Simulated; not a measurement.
# Angle-resolved view of monolayer PbBi2Te2S2, part 4 of 4

How far below the vacuum do the levels of monolayer PbBi2Te2S2 lie, and where along the normal do they sit? Spin–orbit coupling is left out of the bands unless a step names it.

DFT, PBEsol, plane-wave PAW, default files, scalar-relativistic (the session's first sound run).

So far, gap on the k-mesh (eV): step 2 (the crystal that the slab is cut from) 0.258.

## (6) Maps in the surface zone

This step: DFT, PBEsol, plane-wave PAW, default files, scalar-relativistic.

Analysers record intensity over the zone at fixed energy, so the same weights are taken on a square grid of wave vectors.

input.yaml reads:

```yaml
crystal:
  lattice:
    - [4.2701000002, 0.0, 0.0]
    - [-2.1350500001, 3.6980150768, 0.0]
    - [0.0, 0.0, 25.4540012116]
  atoms:
    - { symbol: Te, position: [0.6666666667, 0.3333333333, 0.6968517443] }
    - { symbol: Bi, position: [0.0, 0.0, 0.6285625414] }
    - { symbol: S, position: [0.3333333333, 0.6666666667, 0.5629699189] }
    - { symbol: Pb, position: [0.6666666667, 0.3333333333, 0.5] }
    - { symbol: S, position: [0.0, 0.0, 0.4370300811] }
    - { symbol: Bi, position: [0.3333333333, 0.6666666667, 0.3714374586] }
    - { symbol: Te, position: [0.6666666667, 0.3333333333, 0.3031482557] }
kpoints:
  mp_grid: { grid: [6, 6, 1] }
scf:
  occupations: { method: fermi_dirac, width: 0.02 }
  n_extra_bands: 12
hamiltonian:
  xc: pbesol
  pseudopotentials: { kind: paw }
output:
  forces: true
  write_potential: true
  volumetric_format: []
  eigenstates:
    kpoints:
      - [0.2843733, -0.2619376, 0.0]
      - [0.3440088, -0.2917553, 0.0]
      - [0.4036444, -0.3215731, 0.0]
      - [0.46328, -0.3513909, 0.0]
      - [-0.4770845, -0.3812087, 0.0]
      - [-0.4174489, -0.4110265, 0.0]
      # [... 161 more points ...]
      - [-0.0596356, 0.0298178, 0.0]
      - [0.0, 0.0, 0.0]
    e_range: [-3.0, 1.5]
    unfold:
      supercell_matrix: [[1, 0, 0], [0, 1, 0], [0, 0, 1]]
      layers:
        axis: 3
        edges: [0.146002, 0.404234, 0.404334, 0.595666, 0.595766, 0.853997]
```

Launch:

```sh
$ dft run input.yaml --threads 4 --pin off --max-ram 8192MiB --backend cpu --events-out ev --progress --plain --runs-dir out
```

Numbers of over 12 decimals in the logs are rounded to 6 here.

The program printed:

```text
[...]
Crystal: 7 atoms, lattice volume = 401.941 Å³
Basis set: ecut = 420 eV, 7831 PW (Γ), exchange–correlation on 60×60×360 points (8 copies of the dense FFT grid, shifted against one another)
Bands: 56, of which v1, the nominal top of the filled ones, is band 44 counted from 1 (43 counted from 0)
Symmetry: 12 space group operations
[...]
k-points: 7 of 36
[...]
SCF iter   1: F=—  HF=-51814.151616 eV  |F-HF|=—  |Δ(HF+E_count)|=         —  Δρ=2.80e-3  dr2=1.52e-1  ethr=1.77e-3  ⟨swp⟩=9.7  Hψ=1996  notcnv=0  defer=4
[...]
SCF iter   8: F=-51814.135864 eV  HF=-51814.135864 eV  |F-HF|=2.58e-8  |Δ(HF+E_count)|=   2.01e-7  Δρ=2.25e-6  dr2=2.19e-8  ethr=1.14e-10  ⟨swp⟩=20.1  Hψ=3447  notcnv=0
SCF 1 converged in 8 iterations: F = -51814.135864 eV  dr2 = 2.19e-8
[...]
SCF converged after 8 iterations
Free energy (F): -51814.135864 eV
[...]
Internal energy: -51814.135864 eV  (E = F + TS)
E sigma→0 (E₀):  -51814.135864 eV
Fermi energy:    1.836493 eV
[...]
--- Forces (eV/Å), atoms counted from 1 ---
  atom   1  Te     0.00000000     0.00000000     0.10289836
  atom   2  Bi     0.00000000     0.00000000     0.07063875
  atom   3  S      0.00000000     0.00000000     0.03176680
  atom   4  Pb     0.00000000    -0.00000000     0.00000000
  atom   5  S     -0.00000000    -0.00000000    -0.03176680
  atom   6  Bi    -0.00000000    -0.00000000    -0.07063875
  atom   7  Te    -0.00000000    -0.00000000    -0.10289836
  max |Σ_I F_I| component: 2.78e-17 eV/Å
--- Band table (eV; the first three rows and the last of 7) ---
  k-point 0: bands = [... 40 lower, 0.9647, 1.0431, 1.0431, 1.2201, 2.1456, 3.2092, 3.3202, 3.3202, ... 8 higher]
  k-point 1: bands = [... 40 lower, 0.7709, 0.9223, 1.0990, 1.3073, 2.8925, 3.6359, 3.7563, 4.0178, ... 8 higher]
  k-point 2: bands = [... 40 lower, 0.4025, 0.5143, 0.7529, 1.4915, 3.0040, 4.0070, 4.1570, 4.6237, ... 8 higher]
  k-point 6: bands = [... 40 lower, 0.1084, 0.8797, 0.8797, 1.3085, 4.0177, 4.0177, 4.8153, 5.1849, ... 8 higher]
```

The job ended after 38 s (4 threads of AMD EPYC 7B13 (Zen 3), shared host; peak memory 2.1 GiB; 2.5 min of CPU time).

Numbers from this step:

```yaml
free_energy: -51814.1359 eV
fermi_energy: 1.836 eV
gap_on_the_k_mesh: 0.6541 eV
ionisation_potential_upper_face: 5.543 eV
upper_vacuum_level_less_the_lowest_empty_level_kohn_sham_affinity: 4.889 eV
ionisation_potential_lower_face: 5.543 eV
```

A(k, E = -0.30 eV), top over kx and ky. Zero: valence-band maximum; centre [0, 0, 0]; axes [1, 0, 0], [0, 1, 0].

Ten even steps from '_' (0.30 eV⁻¹) to '@' (2.21 eV⁻¹):
```
____________..::::::__________::::::..____________
::......::::..::::..____..____..::::..::::......::
--::::::::::....::______..______::....::::::::::--
--::--::::::....::..____..____..::....::::::--::--
..______....::::::..__________..::::::....______..
____________..::::--__________--::::..____________
______________..::::..______..::::..______________
______....______::::::......::::::______....______
..______....____..--==--==--==--..____....______..
::..____________..--**++==++**--..____________..::
::::..__________::++++++**++++++::__________..::::
::..::::::::::::--++**++**++**++--::::::::::::..::
......::::::::--++**++**@@**++**++--::::::::......
::..::::::::::::--++**++**++**++--::::::::::::..::
::::..__________::++++++**++++++::__________..::::
::..____________..--**++==++**--..____________..::
..______....____..--==--==--==--..____....______..
______....______::::::......::::::______....______
______________..::::..______..::::..______________
____________..::::--__________--::::..____________
..______....::::::..__________..::::::....______..
--::--::::::....::..____..____..::....::::::--::--
--::::::::::....::______..______::....::::::::::--
::......::::..::::..____..____..::::..::::......::
____________..::::::__________::::::..____________
```
Columns: kx (Å⁻¹) from -1.05 to 1.05; rows upwards: ky (Å⁻¹) from -1.05 to 1.05.

A(k, E = -0.80 eV), top over kx and ky. Zero: valence-band maximum; centre [0, 0, 0]; axes [1, 0, 0], [0, 1, 0].

Ten even steps from '_' (0.45 eV⁻¹) to '@' (2.18 eV⁻¹):
```
++++==--..____......----------......____..--==++++
==--::....____....__::------::__....____....::--==
::----::........____--::--::--____........::----::
--==::::........____--::--::--____........::::==--
==--::::______......----------......______::::--==
**++----::..__....::::==--==::::....__..::----++**
++------::::::::----::++==++::----::::::::------++
----------------::--====++====--::----------------
::--::::------++----::++++++::----++------::::--::
::....--::--==++==++--==++==--++==++==--::--....::
..______::--==++==**==++++++==**==++==--::______..
....__....::--==++====##@@##====++==--::....__....
..__......----::::==**@@**@@**==::::----......__..
....__....::--==++====##@@##====++==--::....__....
..______::--==++==**==++++++==**==++==--::______..
::....--::--==++==++--==++==--++==++==--::--....::
::--::::------++----::++++++::----++------::::--::
----------------::--====++====--::----------------
++------::::::::----::++==++::----::::::::------++
**++----::..__....::::==--==::::....__..::----++**
==--::::______......----------......______::::--==
--==::::........____--::--::--____........::::==--
::----::........____--::--::--____........::----::
==--::....____....__::------::__....____....::--==
++++==--..____......----------......____..--==++++
```
Columns: kx (Å⁻¹) from -1.05 to 1.05; rows upwards: ky (Å⁻¹) from -1.05 to 1.05.

Levels are drawn here with a half width of 0.2 eV, so heights of A(k,E) don't compare between steps with other widths.

In the map at -0.30 eV the intensity peaks 0.00 Å⁻¹ from the map's centre (the map runs past the first zone), and 42 % of the points pass 30 % of that peak; the grid step of 0.09 Å⁻¹ is coarse against sharp contours.

## (7) What came out

```yaml
ionisation_potential: 5.52 eV
electron_affinity_kohn_sham: 4.89 eV
```

The valence top of monolayer PbBi2Te2S2 lies 5.52 eV below the vacuum and the lowest empty level 4.89 eV. The gap on the path is indirect, from a point between Γ and M to Γ. The scalar-relativistic gap is 0.37 eV wider than in the crystal as given, the usual direction, since the bands that disperse along the stacking narrow in few sheets; relaxation of the sheet may add to it. At 21.2 eV the valence spectrum has its highest listed peaks within 9.65 eV at 0.7 eV (Te 5p), 1.9 eV (Te 5p), 2.5 eV (mixed, Te 5p leading) and 3.6 eV (mixed, Te 5p leading). At 1486.7 eV the valence spectrum has its highest listed peaks within 13 eV at 0.6 eV (Te 5p), 1.9 eV (Te 5p), 2.5 eV (mixed, Te 5p leading), 10.9 eV (mixed, Te 5s leading) and 11.7 eV (S 3s), and the deeper Bi 5d line at 22.5 eV is higher still (without the spin–orbit splitting that a measurement shows). The shell named is the one with most of the intensity, cross sections included, not always the one with most states there. With RPBE, the ionisation potential moves from 5.52 to 5.40 eV. The in-plane lattice is the parent's, not this functional's own, and band edges are sensitive to such strain. Where the k-mesh misses a band edge that the path finds, ionisation potential and affinity are moved to the path's edges (steps: bands and rpbe). Semilocal functionals put filled localised shells such as Bi 5d too near the top of the filled states. Spin–orbit coupling is left out, which matters for the heavy atoms here. The affinity uses the Kohn–Sham gap, which is too small, so the true affinity is lower and the true ionisation potential usually higher.

[Logs are printed without paths, hosts, clocks, repeated set-up lines and the standing remarks that a program may print on its own settings, such as how far it seeks lower states.]

[Hosts, paths, dates, database ids (printed as entryN), source tags and the programs' standing remarks are cut or masked in the printed files.]

[Maps of the electrostatic potential energy from the program leave out the sawtooth potential of an applied field or a dipole correction, so their vacuum need not be flat; work functions include it.]
